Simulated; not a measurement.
# Settings and their price: cubic perovskite-type KMgH3, displaced supercell (135 atoms)

The cell holds 135 atoms: 27 K, 27 Mg and 81 H. Its edges and angles: a = 12.075 Å, b = 12.075 Å, c = 12.437 Å, α = 90.0°, β = 90.0°, γ = 90.0°. It derives from KMgH3 (cubic perovskite-type), repeated 3×3×3. Cubic perovskite-type KMgH3 (cell 4.025, 4.025, 4.025, 90, 90, 90), 3 x 3 x 3 conventional cells, uniaxial (z) strain +3 %; every coordinate displaced by a Gaussian of 0.02 Å.

Geometry: as built.

Reference run: Kohn-Sham DFT, PBE, PAW (set soft_2), plane waves, cutoff 420 eV, Γ point, fixed occupations.

| Quantity | Value |
| --- | --- |
| r.m.s. force component | 0.07824 eV/Å |
| pressure | -0.9431 GPa |
| gap (highest filled to lowest empty level) | 3.527 eV |
| SCF cycles | 6 |
| time | 13 s on 4 threads of Intel Xeon 6975P-C (Granite Rapids), shared host |

Variants, in no order:
A. support functions medium, spacing 0.427 Å
B. support functions low
C. support functions medium, spacing 0.356 Å

Q: Order the variants from the smallest to the largest r.m.s. change of the forces.

B, C, A.

```
                                     variant  Δ force, r.m.s. (meV/Å)  share of r.m.s. force (%)
                    B. support functions low                    0.261                      0.334
C. support functions medium, spacing 0.356 Å                     11.2                       14.3
A. support functions medium, spacing 0.427 Å                      292                        374
```

[Logs are printed without paths, hosts, clocks, repeated set-up lines and the standing remarks that a program may print on its own settings, such as how far it seeks lower states.]

[Hosts, paths, dates, database ids (printed as entryN), source tags and the programs' standing remarks are cut or masked in the printed files.]
